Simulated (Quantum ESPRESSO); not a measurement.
# Monolayer T-PtS2: surface electronic structure

Aim: the bands that angle-resolved photoemission would see on monolayer T-PtS2, and the vacuum level. Spin–orbit coupling is left out of the bands unless a step names it.

Calculated with Quantum ESPRESSO 7.5; DFT, PBEsol, plane waves, ultrasoft GBRV pseudopotentials, scalar-relativistic.

### 1. The starting structure

The structure is trigonal, space group P-3m1 (No. 164). The conventional cell has a = 3.543 Å, b = 3.543 Å, c = 5.039 Å, α = 90.00°, β = 90.00°, γ = 120.00°. Nearest to Pt lie 6 S at 2.34 Å. S has 3 Pt at 2.34 Å nearest. Farther neighbours and most contacts between anions are not listed.

### 2. The crystal that the slab is cut from: self-consistent run

The crystal itself, as given and without relaxation, is the reference for what the surface changes.

The input, scf.in:

```
&control
  calculation = 'scf'
  prefix = 'pes'
  outdir = './tmp'
  pseudo_dir = './pp'
  tprnfor = .true.
  tstress = .true.
/
&system
  ibrav = 0
  nat = 3
  ntyp = 2
  ecutwfc = 40.0
  ecutrho = 200.0
  occupations = 'smearing'
  nbnd = 26
  smearing = 'fd'
  degauss = 0.00147
/
&electrons
  conv_thr = 1.8e-08
  mixing_beta = 0.5
  electron_maxstep = 120
/
ATOMIC_SPECIES
Pt 195.0840 pt_pbesol_v1.4.uspp.F.UPF
S 32.0600 s_pbesol_v1.4.uspp.F.UPF
CELL_PARAMETERS angstrom
 3.543200000 0.000000000 0.000000000
 -1.771600000 3.068501211 0.000000000
 0.000000000 0.000000000 5.038800000
ATOMIC_POSITIONS crystal
Pt 0.000000000 0.000000000 0.000000000
S 0.666666667 0.333333333 0.773000000
S 0.333333333 0.666666667 0.227000000
K_POINTS automatic
12 12 6 0 0 0
```

Run with:

```sh
OMP_NUM_THREADS=1 mpirun -n 4 pw.x -nk 4 -in scf.in > scf.out
```

Log:

```text
Program PWSCF v.7.5 starts

     This program is part of the open-source Quantum ESPRESSO suite
     for quantum simulation of materials; please cite
         "P. Giannozzi et al., J. Phys.:Condens. Matter 21 395502 (2009);
         "P. Giannozzi et al., J. Phys.:Condens. Matter 29 465901 (2017);
         "P. Giannozzi et al., J. Chem. Phys. 152 154105 (2020);
          URL
     in publications or presentations arising from this work. More details at

     Parallel version (MPI & OpenMP), running on       4 processor cores
     Number of MPI processes:                 4
     Threads/MPI process:                     1

     MPI processes distributed on     1 nodes
     83483 MiB available memory on the printing compute node when the environment starts

     Current dimensions of program PWSCF are:
     Max number of different atomic species (ntypx) = 10
     Max number of k-points (npk) =  40000
     Max angular momentum in pseudopotentials (lmaxx) =  4
     Message from routine setup:
     using ibrav=0 with symmetry is DISCOURAGED, use correct ibrav instead

     K-points division:     npool     =       4
     Subspace diagonalization in iterative solution of the eigenvalue problem:
     a serial algorithm will be used

     G-vector sticks info
     --------------------
     sticks:   dense  smooth     PW     G-vecs:    dense   smooth      PW
     Sum         613     499    151                17587    12717    2163

     Using Slab Decomposition

     bravais-lattice index     =            0
     lattice parameter (alat)  =       6.6957  a.u.
     unit-cell volume          =     369.6968 (a.u.)^3
     number of atoms/cell      =            3
     number of atomic types    =            2
     number of electrons       =        28.00
     number of Kohn-Sham states=           26
     kinetic-energy cutoff     =      40.0000  Ry
     charge density cutoff     =     200.0000  Ry
     scf convergence threshold =      1.8E-08
     mixing beta               =       0.5000
     number of iterations used =            8  plain     mixing
     Exchange-correlation= SLA  PW   PSX  PSC
                           (   1   4  10   8   0   0   0)

     celldm(1)=   6.695678  celldm(2)=   0.000000  celldm(3)=   0.000000
     celldm(4)=   0.000000  celldm(5)=   0.000000  celldm(6)=   0.000000

     crystal axes: (cart. coord. in units of alat)
               a(1) = (   1.000000   0.000000   0.000000 )
               a(2) = (  -0.500000   0.866025   0.000000 )
               a(3) = (   0.000000   0.000000   1.422104 )

     reciprocal axes: (cart. coord. in units 2 pi/alat)
               b(1) = (  1.000000  0.577350 -0.000000 )
               b(2) = (  0.000000  1.154701  0.000000 )
               b(3) = (  0.000000 -0.000000  0.703183 )

     PseudoPot. # 1 for Pt read from file:
     ./pp/pt_pbesol_v1.4.uspp.F.UPF
     Pseudo is Ultrasoft + core correction, Zval = 16.0
     Generated by new atomic code, or converted to UPF format
     Using radial grid of  985 points,  6 beta functions with:
                l(1) =   0
                l(2) =   0
                l(3) =   1
                l(4) =   1
                l(5) =   2
                l(6) =   2
     Q(r) pseudized with  8 coefficients,  rinner =    1.300   1.300   1.300
                                                       1.300   1.300

     PseudoPot. # 2 for S  read from file:
     ./pp/s_pbesol_v1.4.uspp.F.UPF
     Pseudo is Ultrasoft + core correction, Zval =  6.0
     Generated by new atomic code, or converted to UPF format
     Using radial grid of  907 points,  6 beta functions with:
                l(1) =   0
                l(2) =   0
                l(3) =   1
                l(4) =   1
                l(5) =   2
                l(6) =   2
     Q(r) pseudized with  8 coefficients,  rinner =    1.300   1.300   1.300
                                                       1.300   1.300

     atomic species   valence    mass     pseudopotential
     Pt               16.00   195.08400     Pt( 1.00)
     S                 6.00    32.06000     S ( 1.00)

     12 Sym. Ops., with inversion, found

   Cartesian axes

     site n.     atom                  positions (alat units)
         1        Pt     tau(   1) = (   0.0000000   0.0000000   0.0000000  )
         2        S      tau(   2) = (   0.5000000   0.2886751   1.0992866  )
         3        S      tau(   3) = (  -0.0000000   0.5773503   0.3228177  )

     number of k points=   100  Fermi-Dirac smearing, width (Ry)=  0.0015

     Number of k-points >= 100: set verbosity='high' to print them.

     Dense  grid:    17587 G-vectors     FFT dimensions: (  32,  32,  45)

     Smooth grid:    12717 G-vectors     FFT dimensions: (  27,  27,  40)

     Estimated max dynamical RAM per process >      44.42 MB

     Estimated total dynamical RAM >     164.80 MB

     Initial potential from superposition of free atoms

     starting charge      27.4999, renormalised to      28.0000

     negative rho (up, down):  1.766E-01 0.000E+00
     Starting wfcs are   20 randomized atomic wfcs +    6 random wfcs

     total cpu time spent up to now is        1.0 secs

     per-process dynamical memory:    36.5 Mb

     Self-consistent Calculation

     iteration #  1     ecut=    40.00 Ry     beta= 0.50
     Davidson diagonalization with overlap
     ethr =  1.00E-02,  avg # of iterations =  7.0

     negative rho (up, down):  1.625E-01 0.000E+00

     total cpu time spent up to now is        2.2 secs

     total energy              =    -257.55676657 Ry
     estimated scf accuracy    <       2.34595028 Ry

     iteration #  2     ecut=    40.00 Ry     beta= 0.50
     Davidson diagonalization with overlap
     ethr =  8.38E-03,  avg # of iterations =  2.0

     negative rho (up, down):  1.670E-01 0.000E+00

     total cpu time spent up to now is        3.0 secs

     total energy              =    -258.25678393 Ry
     estimated scf accuracy    <       2.75101527 Ry

     iteration #  3     ecut=    40.00 Ry     beta= 0.50
     Davidson diagonalization with overlap
     ethr =  8.38E-03,  avg # of iterations =  1.0

     negative rho (up, down):  1.662E-01 0.000E+00

     total cpu time spent up to now is        3.6 secs

     total energy              =    -258.65703165 Ry
     estimated scf accuracy    <       0.01829685 Ry

     iteration #  4     ecut=    40.00 Ry     beta= 0.50
     Davidson diagonalization with overlap
     ethr =  6.53E-05,  avg # of iterations =  4.7

     negative rho (up, down):  1.656E-01 0.000E+00

     total cpu time spent up to now is        4.7 secs

     total energy              =    -258.66152756 Ry
     estimated scf accuracy    <       0.00245222 Ry

     iteration #  5     ecut=    40.00 Ry     beta= 0.50
     Davidson diagonalization with overlap
     ethr =  8.76E-06,  avg # of iterations =  3.9

     negative rho (up, down):  1.656E-01 0.000E+00

     total cpu time spent up to now is        5.6 secs

     total energy              =    -258.66163408 Ry
     estimated scf accuracy    <       0.00014592 Ry

     iteration #  6     ecut=    40.00 Ry     beta= 0.50
     Davidson diagonalization with overlap
     ethr =  5.21E-07,  avg # of iterations =  3.5

     negative rho (up, down):  1.657E-01 0.000E+00

     total cpu time spent up to now is        6.4 secs

     total energy              =    -258.66167349 Ry
     estimated scf accuracy    <       0.00000984 Ry

     iteration #  7     ecut=    40.00 Ry     beta= 0.50
     Davidson diagonalization with overlap
     ethr =  3.51E-08,  avg # of iterations =  3.3

     negative rho (up, down):  1.657E-01 0.000E+00

     total cpu time spent up to now is        7.3 secs

     total energy              =    -258.66167698 Ry
     estimated scf accuracy    <       0.00000017 Ry

     iteration #  8     ecut=    40.00 Ry     beta= 0.50
     Davidson diagonalization with overlap
     ethr =  6.11E-10,  avg # of iterations =  4.3

     negative rho (up, down):  1.657E-01 0.000E+00

     total cpu time spent up to now is        8.5 secs

     End of self-consistent calculation

     Number of k-points >= 100: set verbosity='high' to print the bands.

     the Fermi energy is    11.0920 ev

!    total energy              =    -258.66167724 Ry
     estimated scf accuracy    <       0.00000001 Ry
     smearing contrib. (-TS)   =      -0.00000000 Ry
     internal energy E=F+TS    =    -258.66167724 Ry

     The total energy is F=E-TS. E is the sum of the following terms:
     one-electron contribution =     -98.40687289 Ry
     hartree contribution      =      64.07693232 Ry
     xc contribution           =     -73.45286882 Ry
     ewald contribution        =    -150.87886785 Ry

     convergence has been achieved in   8 iterations

     negative rho (up, down):  1.657E-01 0.000E+00

     Forces acting on atoms (cartesian axes, Ry/au):

     atom    1 type  1   force =     0.00000000   -0.00000000    0.00000000
     atom    2 type  2   force =     0.00000000    0.00000000   -0.03666570
     atom    3 type  2   force =     0.00000000    0.00000000    0.03666570

     Total force =     0.051853     Total SCF correction =     0.000071

     Computing stress (Cartesian axis) and pressure

     negative rho (up, down):  1.657E-01 0.000E+00
          total   stress  (Ry/bohr**3)                   (kbar)     P=       58.93
   0.00041700  -0.00000000   0.00000000           61.34       -0.00        0.00
   0.00000000   0.00041700   0.00000000            0.00       61.34        0.00
   0.00000000   0.00000000   0.00036772            0.00        0.00       54.09

     XML data file, charge density, pseudopotentials, collected wavefunctions

     Called by init_run:

     Called by electrons:

     Called by c_bands:

     Called by *egterg:

     Called by h_psi:
                                        0.00s GPU  (    1000 calls)

     General routines

     Parallel routines

=------------------------------------------------------------------------------=
   JOB DONE.
=------------------------------------------------------------------------------=
```

Run time: 9.7 s. Hardware: 4 MPI ranks of Intel Xeon 6975P-C (Granite Rapids), shared host.

Numbers from this step:

```yaml
free_energy: -3519.2714 eV
fermi_energy: 11.09 eV
pressure: 5.893 GPa
gap_on_the_k_mesh: 0.7751 eV
```

At this level the gap is 0.78 eV on the k-mesh of the self-consistent run, which can miss the band edges.

[end of part 1 of 7]

[Logs are printed without paths, hosts, clocks, repeated set-up lines and the standing remarks that a program may print on its own settings, such as how far it seeks lower states.]

[Hosts, paths, dates, database ids (printed as entryN), source tags and the programs' standing remarks are cut or masked in the printed files.]

[Maps of the electrostatic potential energy from the unnamed code leave out the sawtooth potential of an applied field or a dipole correction, so their vacuum need not be flat; work functions include it.]
